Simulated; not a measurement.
# Charge state −2 of Al_P in AlPO4 (P3_121)

One charge state (−2) of a antisite in AlPO4 (P3_121), run in a cell of 72 host atoms with 1 P taken out and 1 Al put in.

Main program and level: unnamed code; plane-wave PAW DFT, PBEsol; relaxation and single points of a defect supercell at fixed charge in a uniform background.

### Step 1. The structure

The cell holds 72 atoms: 13 Al, 11 P and 48 O. Cell: a = 9.958 Å, b = 9.958 Å, c = 11.022 Å, α = 90.0°, β = 90.0°, γ = 120.0°. It derives from AlPO4 (space group P3_121). Nearest the centre at fractional (0.266, 0.266, 0.500): Al6 at 0.00 Å, O10 at 1.54 Å, O8 at 1.54 Å, O13 at 1.54 Å, O18 at 1.54 Å, Al1 at 3.11 Å, Al2 at 3.11 Å, Al38 at 3.11 Å. The cell carries charge −2.

Screening for the image-charge correction: ε∞ = (2.41, 2.41, 2.45), ε0 = 4.71, from a response run on this crystal (DFPT, PBEsol) at that run's own cell.

The cell's shortest repeat is 10.0 Å.

### Step 2. Relaxation, PBEsol

Each atom starts 0.05 Å or so off its site in a random direction: a symmetric start keeps its symmetry, and would miss off-centre moves and Jahn–Teller distortions. Forces are taken at one point at (¼, ¼, ¼). The cell holds 2 electrons more than the neutral one, with a uniform background that keeps it neutral on the whole.

The input, qm2.relax/input.yaml:

```yaml
crystal:
  lattice:
    - [9.957685, 6.0e-08, 0.0]
    - [-4.97884255, 8.62360814, 0.0]
    - [0.0, 0.0, 11.02217119]
  atoms:
    - { symbol: Al, position: [0.23358586, 0.0, 0.33333333] }
    - { symbol: Al, position: [0.0, 0.23358586, 0.66666667] }
    - { symbol: Al, position: [0.26641414, 0.26641414, 0.0] }
    - { symbol: P, position: [0.23366027, 0.0, 0.83333333] }
    - { symbol: P, position: [0.0, 0.23366027, 0.16666667] }
    - { symbol: Al, position: [0.26633973, 0.26633973, 0.5] }
    - { symbol: O, position: [0.12864731, 0.20722959, 0.11620082] }
    - { symbol: O, position: [0.29277041, 0.42141772, 0.44953416] }
    - { symbol: O, position: [0.07858228, 0.37135269, 0.78286749] }
    - { symbol: O, position: [0.42141772, 0.29277041, 0.55046584] }
    - { symbol: O, position: [0.37135269, 0.07858228, 0.21713251] }
    - { symbol: O, position: [0.20722959, 0.12864731, 0.88379918] }
    - { symbol: O, position: [0.20768201, 0.14553231, 0.3975139] }
    - { symbol: O, position: [0.35446769, 0.0621497, 0.73084723] }
    - { symbol: O, position: [0.4378503, 0.29231799, 0.06418056] }
    - { symbol: O, position: [0.0621497, 0.35446769, 0.26915277] }
    - { symbol: O, position: [0.29231799, 0.4378503, 0.93581944] }
    - { symbol: O, position: [0.14553231, 0.20768201, 0.6024861] }
    - { symbol: Al, position: [0.23358586, 0.5, 0.33333333] }
    - { symbol: Al, position: [0.0, 0.73358586, 0.66666667] }
    - { symbol: Al, position: [0.26641414, 0.76641414, 0.0] }
    - { symbol: P, position: [0.23366027, 0.5, 0.83333333] }
    - { symbol: P, position: [0.0, 0.73366027, 0.16666667] }
    - { symbol: P, position: [0.26633973, 0.76633973, 0.5] }
    - { symbol: O, position: [0.12864731, 0.70722959, 0.11620082] }
    - { symbol: O, position: [0.29277041, 0.92141772, 0.44953416] }
    - { symbol: O, position: [0.07858228, 0.87135269, 0.78286749] }
    - { symbol: O, position: [0.42141772, 0.79277041, 0.55046584] }
    - { symbol: O, position: [0.37135269, 0.57858228, 0.21713251] }
    - { symbol: O, position: [0.20722959, 0.62864731, 0.88379918] }
    - { symbol: O, position: [0.20768201, 0.64553231, 0.3975139] }
    - { symbol: O, position: [0.35446769, 0.5621497, 0.73084723] }
    - { symbol: O, position: [0.4378503, 0.79231799, 0.06418056] }
    - { symbol: O, position: [0.0621497, 0.85446769, 0.26915277] }
    - { symbol: O, position: [0.29231799, 0.9378503, 0.93581944] }
    - { symbol: O, position: [0.14553231, 0.70768201, 0.6024861] }
    - { symbol: Al, position: [0.73358586, 0.0, 0.33333333] }
    - { symbol: Al, position: [0.5, 0.23358586, 0.66666667] }
    - { symbol: Al, position: [0.76641414, 0.26641414, 0.0] }
    - { symbol: P, position: [0.73366027, 0.0, 0.83333333] }
    - { symbol: P, position: [0.5, 0.23366027, 0.16666667] }
    - { symbol: P, position: [0.76633973, 0.26633973, 0.5] }
    - { symbol: O, position: [0.62864731, 0.20722959, 0.11620082] }
    - { symbol: O, position: [0.79277041, 0.42141772, 0.44953416] }
    - { symbol: O, position: [0.57858228, 0.37135269, 0.78286749] }
    - { symbol: O, position: [0.92141772, 0.29277041, 0.55046584] }
    - { symbol: O, position: [0.87135269, 0.07858228, 0.21713251] }
    - { symbol: O, position: [0.70722959, 0.12864731, 0.88379918] }
    - { symbol: O, position: [0.70768201, 0.14553231, 0.3975139] }
    - { symbol: O, position: [0.85446769, 0.0621497, 0.73084723] }
    - { symbol: O, position: [0.9378503, 0.29231799, 0.06418056] }
    - { symbol: O, position: [0.5621497, 0.35446769, 0.26915277] }
    - { symbol: O, position: [0.79231799, 0.4378503, 0.93581944] }
    - { symbol: O, position: [0.64553231, 0.20768201, 0.6024861] }
    - { symbol: Al, position: [0.73358586, 0.5, 0.33333333] }
    - { symbol: Al, position: [0.5, 0.73358586, 0.66666667] }
    - { symbol: Al, position: [0.76641414, 0.76641414, 0.0] }
    - { symbol: P, position: [0.73366027, 0.5, 0.83333333] }
    - { symbol: P, position: [0.5, 0.73366027, 0.16666667] }
    - { symbol: P, position: [0.76633973, 0.76633973, 0.5] }
    - { symbol: O, position: [0.62864731, 0.70722959, 0.11620082] }
    - { symbol: O, position: [0.79277041, 0.92141772, 0.44953416] }
    - { symbol: O, position: [0.57858228, 0.87135269, 0.78286749] }
    - { symbol: O, position: [0.92141772, 0.79277041, 0.55046584] }
    - { symbol: O, position: [0.87135269, 0.57858228, 0.21713251] }
    - { symbol: O, position: [0.70722959, 0.62864731, 0.88379918] }
    - { symbol: O, position: [0.70768201, 0.64553231, 0.3975139] }
    - { symbol: O, position: [0.85446769, 0.5621497, 0.73084723] }
    - { symbol: O, position: [0.9378503, 0.79231799, 0.06418056] }
    - { symbol: O, position: [0.5621497, 0.85446769, 0.26915277] }
    - { symbol: O, position: [0.79231799, 0.9378503, 0.93581944] }
    - { symbol: O, position: [0.64553231, 0.70768201, 0.6024861] }
  host:
    repeats: [2, 2, 1]
    atoms:
      - { symbol: Al, position: [0.46717172, 0.0, 0.33333333] }
      - { symbol: Al, position: [0.0, 0.46717172, 0.66666667] }
      # ... 16 more atoms of the perfect host
total_charge: -2
basis:
  ecutwfc: 420
  xc_grid: 2
hamiltonian:
  xc: pbesol
kpoints:
  mp_grid: { grid: [1, 1, 1], shift: [0.25, 0.25, 0.25] }
scf:
  occupations: { method: fixed }
  max_iter: 60
output:
  forces: true
  charged_corrections:
    epsilon: [2.41, 2.41, 2.45]
    static_epsilon: 4.71
    defect_position: [0.26634, 0.26634, 0.5]
relax:
  f_tol: 0.02
  max_steps: 80
  random_displacement: { amplitude: 0.05, seed: 2734 }
checkpoint:
  write: "../qm2.relax.run"
  compress: false
  write_wavefunctions: true
  write_every: 100000
```

The run is started by

```bash
$ dft run input.yaml --threads 4 --pin off --max-ram 7536MiB --backend cpu --events-out ev --progress --plain --runs-dir out
```

Numbers of over 12 decimals in the logs are rounded to 6 here.

Output:

```text
[... repeated set-up lines and file paths are left out, and long positions are rounded to six places ...]
Engine: dft, aarch64-unknown-linux-gnu
Pseudopotentials: kind: paw
Pseudopotential: Al, paw, valence charge 3, recommended cutoff 420 eV (normal), Al.paw
Pseudopotential: P, paw, valence charge 5, recommended cutoff 420 eV (normal), P.paw
Pseudopotential: O, paw, valence charge 6, recommended cutoff 420 eV (normal), O.paw
Functional definition: PBEsol
  exchange = pbesol_x
  correlation = pbesol_c
Crystal: 72 atoms, lattice volume = 946.487 Å³
Basis set: ecut = 420 eV, 18493 PW (Γ), exchange–correlation on 144×144×150 points (8 copies of the dense FFT grid, shifted against one another)
Bands: 264, of which v1, the nominal top of the filled ones, is band 192 counted from 1 (191 counted from 0)
Symmetry: 1 space group operations
k-points: 1
Non-local potential: Al, projectors of the file, l = 0: 2, l = 1: 2, l = 2: 1
Non-local potential: P, projectors of the file, l = 0: 2, l = 1: 2, l = 2: 2
Non-local potential: O, projectors of the file, l = 0: 2, l = 1: 2, l = 2: 1
PAW form: soft (Blöchl's): semilocal exchange-correlation on the pseudo side does not see the compensation charge
PAW frozen core: Al, regenerated for the run's functional, and the local potential with it (the file was generated under x = pbe(κ = 0.804, μ = 0.219515), c = pbe(β = 0.066725))
PAW frozen core: P, regenerated for the run's functional, and the local potential with it (the file was generated under x = pbe(κ = 0.804, μ = 0.219515), c = pbe(β = 0.066725))
PAW frozen core: O, regenerated for the run's functional, and the local potential with it (the file was generated under x = pbe(κ = 0.804, μ = 0.219515), c = pbe(β = 0.066725))
PAW one-centre angular grid: Al, 110 points (default); XC on 64 Gauss nodes
PAW one-centre angular grid: P, 110 points (default); XC on 64 Gauss nodes
PAW one-centre angular grid: O, 110 points (default); XC on 64 Gauss nodes
Initial density: superposition of atomic densities (neutral atoms scaled as one to the charged cell's electrons: chi_scale 0, normalization atom), corrected by the library's trained network
Initial wavefunctions: pseudopotential atomic-orbital guess
Functional: x = pbesol(κ = 0.804, μ = 0.123457), c = pbesol(β = 0.046)
SCF iter   1: F=—  HF=-41934.155050 eV  |F-HF|=—  |Δ(HF+E_count)|=         —  Δρ=2.18e-2  dr2=4.44e0  ethr=1.77e-3  ⟨swp⟩=5.0  Hψ=965  notcnv=0  defer=70
preconditioner: auto → Resta (q_TF=auto, 2.347 Å⁻¹)  ε∞=3.1  [insulator: Δε(μ)=4.151 eV  Ē_g=16.455 eV  n_scr=212 (ndim 8)  ℏωp=23.7 eV  f_vac=0.132  ε∞_Penn≈3.1]
SCF iter   2: F=—  HF=-41932.819454 eV  |F-HF|=—  |Δ(HF+E_count)|=    1.34e0  Δρ=4.77e-3  dr2=4.23e-1  ethr=1.16e-3  ⟨swp⟩=3.0  Hψ=421  notcnv=0  defer=70
SCF iter   3: F=—  HF=-41932.710364 eV  |F-HF|=—  |Δ(HF+E_count)|=   1.09e-1  Δρ=2.18e-3  dr2=1.51e-1  ethr=1.10e-4  ⟨swp⟩=3.0  Hψ=286  notcnv=0  defer=70
SCF iter   4: F=—  HF=-41932.659064 eV  |F-HF|=—  |Δ(HF+E_count)|=   5.13e-2  Δρ=1.50e-3  dr2=1.86e-2  ethr=3.93e-5  ⟨swp⟩=4.0  Hψ=358  notcnv=0  defer=70
SCF iter   5: F=—  HF=-41932.656643 eV  |F-HF|=—  |Δ(HF+E_count)|=   2.42e-3  Δρ=6.04e-4  dr2=2.89e-3  ethr=4.84e-6  ⟨swp⟩=3.0  Hψ=432  notcnv=0  defer=70
SCF iter   6: F=—  HF=-41932.655357 eV  |F-HF|=—  |Δ(HF+E_count)|=   1.29e-3  Δρ=1.36e-4  dr2=1.85e-4  ethr=7.52e-7  ⟨swp⟩=3.0  Hψ=356  notcnv=0  defer=70
SCF iter   7: F=—  HF=-41932.655565 eV  |F-HF|=—  |Δ(HF+E_count)|=   2.08e-4  Δρ=7.24e-5  dr2=4.28e-5  ethr=4.81e-8  ⟨swp⟩=2.0  Hψ=344  notcnv=0  defer=70
SCF iter   8: F=-41932.655575 eV  HF=-41932.655574 eV  |F-HF|=1.15e-6  |Δ(HF+E_count)|=   8.94e-6  Δρ=2.52e-5  dr2=5.26e-6  ethr=2.60e-9  ⟨swp⟩=6.0  Hψ=863  notcnv=0
SCF 1 converged in 8 iterations: F = -41932.655575 eV  dr2 = 5.26e-6
  greatest PAW one-centre occupation: 0.871 electrons in one spin orbital (limit 2), on the O atom at site 49 (counted from 0), in its partial waves of l = 0
relax step   1: F+E_penalty+E_count = -41932.65557496 eV  Δ(F+E_penalty+E_count) = +0.000e0 eV  max|allowed force component| = 1.047e1 eV/Å  Δτ_max = 0.0000 Å  (8 SCF iters, dr2 threshold 1.00e-5 eV, accepted)
[... the SCF cycles and remarks between the steps are left out from here to the last step ...]
relax step   2: F+E_penalty+E_count = -41936.66412986 eV  Δ(F+E_penalty+E_count) = -4.009e0 eV  max|allowed force component| = 5.288e0 eV/Å  Δτ_max = 0.1086 Å  (5 SCF iters, dr2 threshold 1.00e-4 eV, accepted)
relax step   3: F+E_penalty+E_count = -41938.98334970 eV  Δ(F+E_penalty+E_count) = -2.319e0 eV  max|allowed force component| = 2.222e0 eV/Å  Δτ_max = 0.2000 Å  (7 SCF iters, dr2 threshold 1.00e-4 eV, accepted)
relax step   4: F+E_penalty+E_count = -41939.43598824 eV  Δ(F+E_penalty+E_count) = -4.526e-1 eV  max|allowed force component| = 7.152e-1 eV/Å  Δτ_max = 0.2000 Å  (7 SCF iters, dr2 threshold 1.00e-4 eV, accepted)
relax step   5: F+E_penalty+E_count = -41939.55498964 eV  Δ(F+E_penalty+E_count) = -1.190e-1 eV  max|allowed force component| = 8.786e-2 eV/Å  Δτ_max = 0.1027 Å  (6 SCF iters, dr2 threshold 5.30e-5 eV, accepted)
relax step   6: F+E_penalty+E_count = -41939.56223778 eV  Δ(F+E_penalty+E_count) = -7.248e-3 eV  max|allowed force component| = 1.660e-2 eV/Å  Δτ_max = 0.0305 Å  (7 SCF iters, dr2 threshold 4.82e-7 eV, accepted)
iter 1 solved again at ethr=4.42e-11 eV; its pass at ethr=3.10e-3 eV (dr2=1.70e-7 eV) is discarded
SCF iter   1: F=—  HF=-41939.562477 eV  |F-HF|=—  |Δ(HF+E_count)|=         —  Δρ=4.66e-6  dr2=1.70e-7  ethr=4.42e-11  ⟨swp⟩=1.0  Hψ=601  notcnv=0  defer=70
SCF iter   2: F=—  HF=-41939.562238 eV  |F-HF|=—  |Δ(HF+E_count)|=   2.39e-4  Δρ=2.14e-6  dr2=4.60e-8  ethr=2.60e-11  ⟨swp⟩=4.0  Hψ=816  notcnv=0
SCF iter   3: F=-41939.562238 eV  HF=-41939.562238 eV  |F-HF|=2.97e-8  |Δ(HF+E_count)|=   3.90e-8  Δρ=1.22e-6  dr2=1.85e-8  ethr=1.20e-11  ⟨swp⟩=2.0  Hψ=624  notcnv=0
SCF 7 converged in 3 iterations: F = -41939.562238 eV  dr2 = 1.85e-8
relax step   7: F+E_penalty+E_count = -41939.56223785 eV  Δ(F+E_penalty+E_count) = -6.829e-8 eV  max|allowed force component| = 1.661e-2 eV/Å  Δτ_max = 0.0000 Å  (3 SCF iters, accepted)
NSCF: frozen V_eff on 1 k-points
the band table was solved once a step of the walk had ended and its energy, with any forces and stress, was formed, with the checks that follow a solve (1377 applications of the Hamiltonian). They found nothing against the state; [...]
SCF converged after 3 iterations
Free energy (F): -41939.562238 eV
Harris-Foulkes:  -41939.562238 eV  (|F-HF|=2.97e-8)
Internal energy: -41939.562238 eV  (E = F + TS)
E sigma→0 (E₀):  -41939.562238 eV
Fermi energy:    3.729990 eV
--- Per-component energies (eV) ---
  E_band       = -1836.302709
  E_kinetic    = 9741.179206
  E_local      = -24690.977684  (includes V_loc(G=0)·N_el)
  E_nonlocal   = 2796.168841
  E_hartree    = 8904.206786
  E_xc         = -4727.595197
  E_vxc        = -5593.647589  (∫ρ·V_xc dr)
  E_paw        = -19364.482795  (= ΣΔE_a)
  E_vpaw       = -1897.561926  (= ΣTr[D̂ρ^β])
  E_aug_tail   = 0.121317  (compensation charges beyond the density's cutoff)
  E_ewald      = -14600.632397
  E_core_change = 2.449684  (= ΣΔE_core)
  E_smearing   = -0.000000  (= −TS)
  E_closure    = 0.000000  (closes the sum)
  E_deformation_potential = -22.553505  (in the stress; not in F)
  Σ components = -41939.562238   (vs F -41939.562238, Δ=0.00e0)
--- Forces (eV/Å), atoms counted from 1 ---
  atom   1  Al    -0.00030290     0.00900267    -0.00011976
  atom   2  Al     0.00651423     0.00329887    -0.00227651
  [... 3 atoms left out ...]
  atom   6  Al    -0.00297380    -0.01142348     0.00009925
  [... 1 atom left out ...]
  atom   8  O     -0.00314034     0.00748319    -0.00504408
  [... 1 atom left out ...]
  atom  10  O      0.00665470    -0.00360146     0.00486634
  [... 2 atoms left out ...]
  atom  13  O      0.00498496    -0.00652191     0.00355875
  [... 4 atoms left out ...]
  atom  18  O     -0.00908971    -0.00196152    -0.00421682
  atom  19  Al     0.00457004    -0.00014164    -0.00041144
  [... 18 atoms left out ...]
  atom  38  Al    -0.00159238     0.00528443     0.00040433
  [... 7 atoms left out ...]
  atom  46  O      0.00009996     0.00164731    -0.00196427
  [... 26 atoms left out ...]
  max |Σ_I F_I| component: 4.65e-5 eV/Å
--- Charged-cell corrections in eV (Makov–Payne, q = -2.000 e, ε = 4.710) ---
  F (periodic)     = -41939.562238  (uncorrected; the corrections below are reported, never added to it)
  E_corr1          = +1.762961  (monopole, q²α_M/2εL)
  F Makov-Payne    = -41937.799277  (F + E_corr1; no measured alignment; for a localised charge, not one spread in a band: unchecked)
  no potential alignment in this run, which stands beside a crystal: run the host's input off dft write-host-input, and read the two finished runs by dft place-levels (neither reads a slab, a wire or a sheet, whose cell leaves a vacuum)
--- Band table (eV) ---
  k-point 0: bands = ["-18.3507", "-18.2952", "-18.2615", "-18.2296", [... 256 left out ...] "13.4425", "13.5008", "13.5236", "13.5632"]
--- Relaxed structure (7 steps of the walk, 7 accepted, 0 SCFs on fresh bases) ---
  F+E_penalty+E_count = -41939.56223785 eV   max|allowed force component| = 1.661e-2 eV/Å
  atoms:
    - { symbol: Al, position: [0.226717, 0.016178, 0.331719] }
    - { symbol: Al, position: [0.014849, 0.226888, 0.667982] }
    [... 3 atoms left out ...]
    - { symbol: Al, position: [0.285503, 0.286366, 0.500085] }
    [... 1 atom left out ...]
    - { symbol: O, position: [0.307276, 0.467577, 0.465324] }
    [... 1 atom left out ...]
    - { symbol: O, position: [0.466853, 0.308428, 0.534761] }
    [... 2 atoms left out ...]
    - { symbol: O, position: [0.203387, 0.164405, 0.374519] }
    [... 4 atoms left out ...]
    - { symbol: O, position: [0.163575, 0.204128, 0.625639] }
    - { symbol: Al, position: [0.236303, 0.509434, 0.342032] }
    [... 18 atoms left out ...]
    - { symbol: Al, position: [0.508872, 0.236775, 0.657540] }
    [... 7 atoms left out ...]
    - { symbol: O, position: [0.932535, 0.285121, 0.549782] }
    [... 26 atoms left out ...]
```

Wall time 77 s (4 threads of Arm Neoverse V1, shared host); peak memory 1.6 GiB.

The steps of the relaxation:

```csv
step,energy less that of the first step (eV),largest force component (eV/Å)
1,0.0000,10.4675
2,-4.0086,5.2876
3,-6.3278,2.2222
4,-6.7804,0.7152
5,-6.8994,0.0879
6,-6.9067,0.0166
7,-6.9067,0.0166
```

The atoms that moved most (Å, from the sites as typed, ahead of the random displacement, the mean shift of all atoms taken out):

```csv
atom,dx,dy,dz,length
O8,-0.082,0.395,0.176,0.440
O10,0.378,0.132,-0.171,0.435
O18,0.200,-0.034,0.257,0.328
O13,-0.134,0.160,-0.251,0.326
O31,-0.119,0.159,-0.146,0.247
O54,0.194,-0.030,0.139,0.240
Al1,-0.146,0.137,-0.016,0.200
Al2,0.184,-0.061,0.017,0.195
```

The largest force component ends at 0.0166 eV/Å, within the tolerance of 0.02 eV/Å. The energy fell by 6.91 eV, counted from the randomly displaced start.

Neighbours of Al6 at the end:

```csv
atom,distance (Å)
O8,1.749
O10,1.749
O18,1.751
O13,1.751
Al19,3.049
Al38,3.050
Al2,3.073
Al1,3.074
```

(Continued in part 2 of 2.)

[Logs are printed without paths, hosts, clocks, repeated set-up lines and the standing remarks that a program may print on its own settings, such as how far it seeks lower states.]

[Hosts, paths, dates, database ids (printed as entryN), source tags and the programs' standing remarks are cut or masked in the printed files.]

[A defect's name tells the site on which it was built; relaxed atoms can leave that site.]

[For some hosts the program warned that the k-mesh of the response run may be too coarse for force constants and the static dielectric constant; such warnings are not shown here.]
